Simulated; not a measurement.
# MgO (Fm-3m):V_Mg-V_O, thermodynamic levels from a 54-atom cell

Charge states of V_Mg-V_O in MgO (Fm-3m), set against the band edges. Model: a cell of 54 host atoms with 1 Mg and 1 O taken out.

Calculated with an electronic-structure code; place-levels on r2SCAN runs: charge-transition levels and formation energies with image-charge correction and potential alignment at the atomic sites; PAW set soft_1.

Experimental background.

“Electronic structure of alkaline earth and post-transition metal oxides” (2009, arxiv:0908.1581) quotes from earlier work for MgO, rocksalt (bulk crystal): band gap (literature experimental gap) 7.83 eV [Literature value based on experiment; other listed experimental values range from 7.7 to …].

This is a report of a sequence of runs, with most program output left out.

## (1) The starting structure

The cell holds 52 atoms: 26 Mg and 26 O. Cell: a = 8.925 Å, b = 8.925 Å, c = 8.925 Å, α = 60.0°, β = 60.0°, γ = 60.0°. It derives from MgO (space group Fm-3m). Nearest the centre at fractional (0.583, 0.583, 0.417): Mg32 at 2.35 Å, Mg44 at 2.35 Å, Mg34 at 2.35 Å, O31 at 2.35 Å, Mg46 at 2.35 Å, O43 at 2.35 Å, O33 at 2.35 Å, O45 at 2.35 Å.

The host's dielectric constants go in as inputs: 3.24 for the electrons alone, 10.37 with the ions, from a response run on this crystal (DFPT, PBEsol) at that run's own cell.

The cell's shortest repeat is 8.9 Å.

## (2) Charge states

Levels follow from differences of total energies between charge states, each relaxed by itself.

Random displacements of about 0.05 Å break the site symmetry at the start, so that the relaxation can reach a distorted minimum if there is one. Forces are taken at one point at (¼, ¼, ¼). The cell holds 1 electron more than the neutral one, with a uniform background that keeps it neutral on the whole. The electron count is odd, so at least one spin is unpaired; this run locks the moment at 1 μB.

The sampling was tested on the host first: at the k-points planned (1x1x1 shifted 0.25 0.25 0.25) its energy lies 0.020 eV an atom from the dense-mesh value, under the bound of 0.02 eV set for this test; that bounds the host's error, not the defect's.

One of the inputs; charge, spin and start change from state to state.

The input, qm1_M1.relax/input.yaml:

```yaml
crystal:
  lattice:
    - [0.0, 6.31124291, 6.31124291]
    - [6.31124291, 0.0, 6.31124291]
    - [6.31124291, 6.31124291, 0.0]
  atoms:
    - { symbol: Mg, position: [0.0, 0.0, 0.0] }
    - { symbol: O, position: [0.16666667, 0.16666667, 0.16666667] }
[... 6 atom lines left out ...]
    - { symbol: Mg, position: [0.0, 0.33333333, 0.33333333] }
    - { symbol: O, position: [0.16666667, 0.5, 0.5] }
[... 5 atom lines left out ...]
    - { symbol: O, position: [0.16666667, 0.83333333, 0.5] }
[... 4 atom lines left out ...]
    - { symbol: Mg, position: [0.33333333, 0.0, 0.33333333] }
    - { symbol: O, position: [0.5, 0.16666667, 0.5] }
[... 3 atom lines left out ...]
    - { symbol: O, position: [0.5, 0.5, 0.16666667] }
[... 1 atom line left out ...]
    - { symbol: Mg, position: [0.33333333, 0.33333333, 0.66666667] }
    - { symbol: O, position: [0.5, 0.5, 0.83333333] }
[... 1 atom line left out ...]
    - { symbol: O, position: [0.5, 0.83333333, 0.16666667] }
    - { symbol: Mg, position: [0.33333333, 0.66666667, 0.33333333] }
    - { symbol: O, position: [0.5, 0.83333333, 0.5] }
    - { symbol: Mg, position: [0.33333333, 0.66666667, 0.66666667] }
[... 4 atom lines left out ...]
    - { symbol: O, position: [0.83333333, 0.16666667, 0.5] }
[... 3 atom lines left out ...]
    - { symbol: O, position: [0.83333333, 0.5, 0.16666667] }
    - { symbol: Mg, position: [0.66666667, 0.33333333, 0.33333333] }
    - { symbol: O, position: [0.83333333, 0.5, 0.5] }
    - { symbol: Mg, position: [0.66666667, 0.33333333, 0.66666667] }
[... 1 atom line left out ...]
    - { symbol: Mg, position: [0.66666667, 0.66666667, 0.0] }
    - { symbol: O, position: [0.83333333, 0.83333333, 0.16666667] }
[... 1 atom line left out ...]
    - { symbol: Mg, position: [0.66666667, 0.66666667, 0.66666667] }
    - { symbol: O, position: [0.83333333, 0.83333333, 0.83333333] }
  host:
    repeats: [3, 3, 3]
    atoms:
      - { symbol: Mg, position: [0.0, 0.0, 0.0] }
      - { symbol: O, position: [0.5, 0.5, 0.5] }
total_charge: -1
basis:
  ecutwfc: 500
  xc_grid: 2
hamiltonian:
  xc: r2scan
  pseudopotentials: { kind: paw, paw: { folder: soft_1 } }
kpoints:
  mp_grid: { grid: [1, 1, 1], shift: [0.25, 0.25, 0.25] }
magnetization:
  spin_polarized: true
  initial_magnetization: 1
  spin_locking: { lock_magnetization: hard }
scf:
  occupations: { method: fixed }
  max_iter: 60
output:
  forces: true
  charged_corrections:
    epsilon: 3.24
    static_epsilon: 10.37
    defect_position: [0.583333, 0.583333, 0.416667]
relax:
  f_tol: 0.02
  max_steps: 80
  random_displacement: { amplitude: 0.05, seed: 3367 }
checkpoint:
  write: "../qm1_M1.relax.run"
  compress: false
  write_wavefunctions: true
  write_every: 100000
```

Command:

```console
dft run input.yaml --threads 4 --pin off --max-ram 7536MiB --backend cpu --events-out ev --progress --plain --runs-dir out
```

The relaxed structure is kept and the sampling changed to a 2×2×2 shifted mesh.

The run of this state that the levels use, under r2SCAN:

The input, qm1_M1.point/input.yaml:

```yaml
crystal:
  checkpoint: "../qm1_M1.relax.run"
  host: checkpoint
total_charge: -1
basis:
  ecutwfc: 500
  xc_grid: 2
hamiltonian:
  xc: r2scan
  pseudopotentials: { kind: paw, paw: { folder: soft_1 } }
kpoints:
  mp_grid: { grid: [2, 2, 2], shift: [0.5, 0.5, 0.5] }
magnetization:
  spin_polarized: true
  initial_magnetization: 1
  spin_locking: { lock_magnetization: hard }
scf:
  occupations: { method: fermi_dirac, width: 0.01 }
  max_iter: 60
output:
  forces: true
  eigenvalues: true
  charged_corrections:
    epsilon: 3.24
    static_epsilon: 10.37
    defect_position: [0.583333, 0.583333, 0.416667]
  eigenstates: { localisation: true }
  populations: true
  efg: {}
checkpoint:
  read: "../qm1_M1.relax.run"
  write: "../qm1_M1.point.run"
  compress: false
  write_wavefunctions: false
  write_every: 100000
```

Relaxations under r2SCAN at one point at (¼, ¼, ¼); times on 4 threads of Intel Xeon Platinum 8259CL at 2.50GHz (Skylake/Cascade Lake), shared host:

```tsv
charge	moment (μB)	occupations	outcome	steps	largest displacement against the far atoms (Å)	time
−1	1	fixed	converged	5	0.13	2.2 min
0	0	fixed	converged	5	0.19	60 s
0	2	fixed	converged	6	0.13	5 min
+1	1	fixed	converged	7	0.19	5.3 min
```

Single points under r2SCAN at a 2×2×2 shifted mesh; times on 4 threads of Intel Xeon Platinum 8259CL at 2.50GHz (Skylake/Cascade Lake), shared host:

```tsv
charge	moment (μB)	occupations	outcome	time
−1	1	fermi-dirac	converged	2.3 min
0	0	fermi-dirac	converged	62 s
0	2	fermi-dirac	converged	3.8 min
+1	1	fermi-dirac	converged	3.3 min
```

Distances (Å) from the ideal centre to the nearest atoms after relaxation with r2SCAN:

```tsv
charge	moment (μB)	1.	2.	3.	4.	5.	6.
−1	1	Mg 2.40	Mg 2.41	Mg 2.41	Mg 2.41	O 2.46	O 2.46
0	0	O 2.45	O 2.45	O 2.46	O 2.46	Mg 2.49	Mg 2.50
0	2	Mg 2.40	Mg 2.40	Mg 2.40	Mg 2.41	O 2.45	O 2.45
+1	1	O 2.45	O 2.45	O 2.46	O 2.46	Mg 2.49	Mg 2.49
```

## (3) Placing the levels, r2SCAN

A charged cell interacts with its images and the background, and its potential has another zero than the host's. place-levels removes the first by a point-charge model, screened by the static dielectric constant since the ions have relaxed around the charge, and the second by comparing potentials at atoms far from the defect.

The host is a run of the defect-free crystal in the same cutoffs, grids and k-points, so that basis and sampling errors cancel in part in the differences. The host is run in a cell of 2 atoms on a matching mesh. Its band edges are searched through the zone by a band path, so the gap is smaller than, or equal to, that on the mesh. Chemical potentials are energies per atom of Mg (hcp) and O (O2 molecule), run with the same functional and cutoff.

The input, levels.point.yaml:

```yaml
host:
  run: host.point.run
states: [qm1_M1.point.run, q0.point.run, q0_M2.point.run, qp1_M1.point.run]
geometry_from:
  qm1_M1.point.run: qm1_M1.relax.run
  q0.point.run: q0.relax.run
  q0_M2.point.run: q0_M2.relax.run
  qp1_M1.point.run: qp1_M1.relax.run
chemical_potentials:
  Mg:
    energy: -1926.407918
    dataset: "<sha256 of the dataset>"
  O:
    energy: -565.989614
    dataset: <sha256 of the dataset>
epsilon: 3.24
static_epsilon: 10.37
vertical:
  - { from: qm1_M1.point.run, to: qm1_M1.point_neutral.run }
  - { from: qp1_M1.point.run, to: qp1_M1.point_neutral.run }
```

Command:

```console
dft place-levels levels.point.yaml -- --threads 4 --pin off --max-ram 7536MiB
```

Run time: 0.81 s. Hardware: 4 threads of Intel Xeon Platinum 8259CL at 2.50GHz (Skylake/Cascade Lake), shared host.

Under r2SCAN the gap is 5.68 eV, (+1/0) -0.01 (outside the gap) (with band filling), (0/−1) 3.03 eV.

Levels between the charges placed, in eV above the valence top:

```tsv
	gap (eV)	(+1/0)	(0/−1)
r2SCAN	5.68	-0.01	3.03
```

Corrections by state:

```tsv
charge	moment (μB)	image terms and alignment (eV)	band filling (eV)	ε used	over the lowest of its charge, as the program ranks them, band filling apart (eV)
+1	1.0	-0.322	-0.025	10.37	0.000
0	0.0	0.000	-	-	0.000
−1	1.0	0.750	-	10.37	0.000
0	2.0	0.000	-	-	2.660
```

The charged structures listed were also run neutral, and place-levels reads from each pair, by the potential or the spins, how wide the charge is by which they differ; that can be the carrier of either run.

```tsv
charge	rms radius (Å)	spread where it is widest against the cell (Å)	wide from (Å)	reading
+1	2.6	1.70	1.26	wide
−1	1.0	0.58	1.26	narrow
```

The neutral runs of these pairs need not share the spin of the lowest neutral state, and very wide values only mean spread over the cell.

From the program's caveats on the states, each cut to its opening words:

- charge +1 (1 μB): it parts from the run at its places by a charge that spreads by about 1.7 Å along one vector (1.3 Å or more is wide), by its potential at epsilon 3.24, taken [...]
- charge +1 (1 μB): a band-filling correction moves a carrier to the host's band edge, which changes its energy by -0.025 eV
- charge +1 (1 μB), 0, −1 (1 μB), 0 (2 μB): its alignment with the host at atomic sites is doubtful: the cell is too small to show whether the defect's potential has decayed: take a larger one
- charge +1 (1 μB): the host's ions (past the first shell or, of a walk that freed a part, those that it held) aren't shown at rest: they stand up to 0.151 Å off their sites, 0.98 [...]
- charge +1 (1 μB): the far atoms show a dipole or second moment of the defect's charge, for which the correction takes or leaves out 2.558 eV: further moments aren't read, and [...]
- charge +1 (1 μB), −1 (1 μB), 0 (2 μB): flagged: stability check not made
- charge 0: the far atoms show a dipole or second moment of the defect's charge, for which the correction takes or leaves out 5.35 eV: further moments aren't read, and the [...]
- charge −1 (1 μB): the far atoms show a dipole or second moment of the defect's charge, for which the correction takes or leaves out 2.863 eV: further moments aren't read, and [...]
- charge 0 (2 μB): the far atoms show a dipole or second moment of the defect's charge, for which the correction takes or leaves out 1.128 eV: further moments aren't read, and [...]
- charge 0 (2 μB): its moments are held at its close (magnetization.spin_locking), by a field of 1.208 eV a Bohr magneton, and its energy and levels are of the state that this [...]

Chemical potentials of the elements' reference phases, run alike. Formation energy by charge state (elemental references; gap 5.68 eV):

```tsv
charge	at valence top (eV)	at conduction bottom (eV)	correction included (eV)
+1	10.14	15.82	-0.35
0	10.13	10.13	0.00
−1	13.16	7.48	0.75
```

Fermi level (eV), lowest formation energy (eV) and a bar from the least value:
```
     0.00      10.13 ##############################
     0.52      10.13 ##############################
     1.03      10.13 ##############################
     1.55      10.13 ##############################
     2.06      10.13 ##############################
     2.58      10.13 ##############################
     3.10      10.06 #############################
     3.61       9.54 #######################
     4.13       9.03 ##################
     4.65       8.51 ############
     5.16       8.00 ######
     5.68       7.48
```

## (4) Effect of the sampling

The relaxations' own energies give the levels at their sampling, for comparison.

The input, levels.relax_mesh.yaml:

```yaml
host:
  run: host.relax.run
states: [qm1_M1.relax.run, q0.relax.run, q0_M2.relax.run, qp1_M1.relax.run]
chemical_potentials:
  Mg:
    energy: -1926.407918
    dataset: "<sha256 of the dataset>"
  O:
    energy: -565.989614
    dataset: <sha256 of the dataset>
```

Command:

```console
dft place-levels levels.relax_mesh.yaml -- --threads 4 --pin off --max-ram 7536MiB
```

The job ended after 0.25 s (4 threads).

Levels between neighbouring charges, in eV above the valence top:

```tsv
	gap (eV)	(+1/0)	(0/−1)
one point at (¼, ¼, ¼)	5.66	0.00	2.84
a 2×2×2 shifted mesh	5.68	-0.01	3.03
```

Going from one point at (¼, ¼, ¼) to a 2×2×2 shifted mesh moves the levels that carry no band-filling term by up to 0.19 eV and formation energies against the elements by up to 0.28 eV; band-filling terms, which differ between samplings, are in these energies.

## (5) place-levels, PBEsol

PBEsol on the same structure is run to see how far the result rests on the functional, though not on the errors that semilocal functionals share; the sampling changes too, to one point at (¼, ¼, ¼), so differences hold both changes.

The input, qm1_M1.pbesol/input.yaml:

```yaml
crystal:
  checkpoint: "../qm1_M1.relax.run"
  host: checkpoint
total_charge: -1
basis:
  ecutwfc: 420
  xc_grid: 2
hamiltonian:
  xc: pbesol
  pseudopotentials: { kind: paw, paw: { folder: soft_1 }, xc_functional: pbe }
kpoints:
  mp_grid: { grid: [1, 1, 1], shift: [0.25, 0.25, 0.25] }
magnetization:
  spin_polarized: true
  initial_magnetization: 1
  spin_locking: { lock_magnetization: hard }
scf:
  occupations: { method: fermi_dirac, width: 0.01 }
  max_iter: 60
output:
  forces: true
  eigenvalues: true
  charged_corrections:
    epsilon: 3.24
    static_epsilon: 10.37
    defect_position: [0.583333, 0.583333, 0.416667]
checkpoint:
  write: "../qm1_M1.pbesol.run"
  compress: false
  write_wavefunctions: false
  write_every: 100000
```

It took 22 s on 4 threads; peak memory 1.6 GiB; 82 s of CPU time.

The input, levels.pbesol.yaml:

```yaml
host:
  run: host.pbesol.run
states: [qm1_M1.pbesol.run, q0.pbesol.run, q0_M2.pbesol.run, qp1_M1.pbesol.run]
geometry_from:
  qm1_M1.pbesol.run: qm1_M1.relax.run
  q0.pbesol.run: q0.relax.run
  q0_M2.pbesol.run: q0_M2.relax.run
  qp1_M1.pbesol.run: qp1_M1.relax.run
chemical_potentials:
  Mg:
    energy: -1912.054729
    dataset: "<sha256 of the dataset>"
  O:
    energy: -558.291301
    dataset: <sha256 of the dataset>
```

Command:

```console
dft place-levels levels.pbesol.yaml -- --threads 4 --pin off --max-ram 7536MiB
```

Wall time 0.48 s (4 threads).

Under PBEsol the gap is 4.65 eV, (+1/0) 0.00 (with band filling), (0/−1) 2.57 eV.

## (6) Another choice

The levels are placed again with one choice changed, to see how much they rest on it.

levels.try0.yaml is levels.point.yaml with these lines changed:

```diff
-epsilon: 3.24
-static_epsilon: 10.37
+epsilon: 1.0001
+static_epsilon: 1.0001
```

Command:

```console
dft place-levels levels.try0.yaml -- --threads 4 --pin off --max-ram 7536MiB
```

Elapsed: 0.82 s, on 4 threads of Intel Xeon Platinum 8259CL at 2.50GHz (Skylake/Cascade Lake), shared host.

The change: no screening of the image charge.

Levels in eV above the valence top; the changed ones are not the defect's:

```tsv
	gap (eV)	(+1/0)	(0/−1)
changed	5.68	-0.01	4.56
as set up	5.68	-0.01	3.03
```

The largest shift is 1.54 eV, band-filling terms included.

## (7) Side by side

Levels between neighbouring charges, in eV above each run's own valence top:

```tsv
	gap (eV)	(+1/0)	(0/−1)	CPU time a state at this stage (restarts are quicker than cold starts)
r2SCAN, 2×2×2 shifted mesh	5.68	-0.01	3.03	9.9 min
PBEsol on r2SCAN structures, (¼, ¼, ¼)	4.65	0.00	2.57	89 s
```

## (8) Summary of results

| Item | Value |
| --- | --- |
| gap of the host | 5.68 eV (r2SCAN) |
| level (plus 1/0) | 0.01 eV below the valence top (-0.03 eV above the valence top without the band-filling term) |
| level (0/minus 1) | 3.03 eV above the valence top |
| lowest of the charges placed, just above the valence top (0.02 eV) | 0 |
| lowest of the charges placed, just below the conduction bottom (0.02 eV) | −1 |
| lowest formation energy at mid-gap of the charges run, elemental references | 10.13 eV |

Of the charges placed (−1, 0 and +1), the lowest changes at 3.03 eV (0/−1) above the valence top, in a gap of 5.68 eV. Charges below −1 were not placed, so these runs say nothing of levels that involve them. States placed: +1 at 1 μB; 0 at 0 μB and 2 μB; −1 at 1 μB. Other spin states or structures, where not listed, weren't placed. The program finds carriers beyond a band edge of the host and adds a band-filling term at charge +1 (-0.03 eV); steps to such a charge show no bound level, and a defect level inside a band would be read the same way. Going from one point at (¼, ¼, ¼) to a 2×2×2 shifted mesh moves the levels that carry no band-filling term by up to 0.19 eV and formation energies against the elements by up to 0.28 eV; band-filling terms, which differ between samplings, are in these energies. The program doubts the alignment of potentials for at least one state, a sign that the cell is small. Limits: the images are only 8.9 Å apart; r2SCAN makes the gap too small and tends to spread out bound carriers; where a gas molecule sets a chemical potential or the host's formation energy, its binding is uncorrected; force components of up to 0.20 eV/Å remain in a run at the final settings.

Computed beside measured:

```
                             quantity  measured           PBEsol           r2SCAN
band gap (least gap of the host) (eV)      7.83  4.65 (-3.18 eV)  5.68 (-2.15 eV)
```

Measured values from arxiv:0908.1581 (2009).

Verdict: For the band gap, of the levels listed nearest comes r2SCAN (-2.15 eV, a clear miss) and farthest PBEsol (-3.18 eV, a clear miss). Local and semilocal functionals usually give gaps below the measured ones. Zero-point and thermal motion shift the measured gap.

[Logs are printed without paths, hosts, clocks, repeated set-up lines and the standing remarks that a program may print on its own settings, such as how far it seeks lower states.]

[Hosts, paths, dates, database ids (printed as entryN), source tags and the programs' standing remarks are cut or masked in the printed files.]

[Where a table of states has a column of steps, it counts the stored structures, which are thinned; the runs took as many ionic steps or more.]

[A defect's name tells the site on which it was built; relaxed atoms can leave that site.]

[For some hosts the program warned that the k-mesh of the response run may be too coarse for force constants and the static dielectric constant; such warnings are not shown here.]
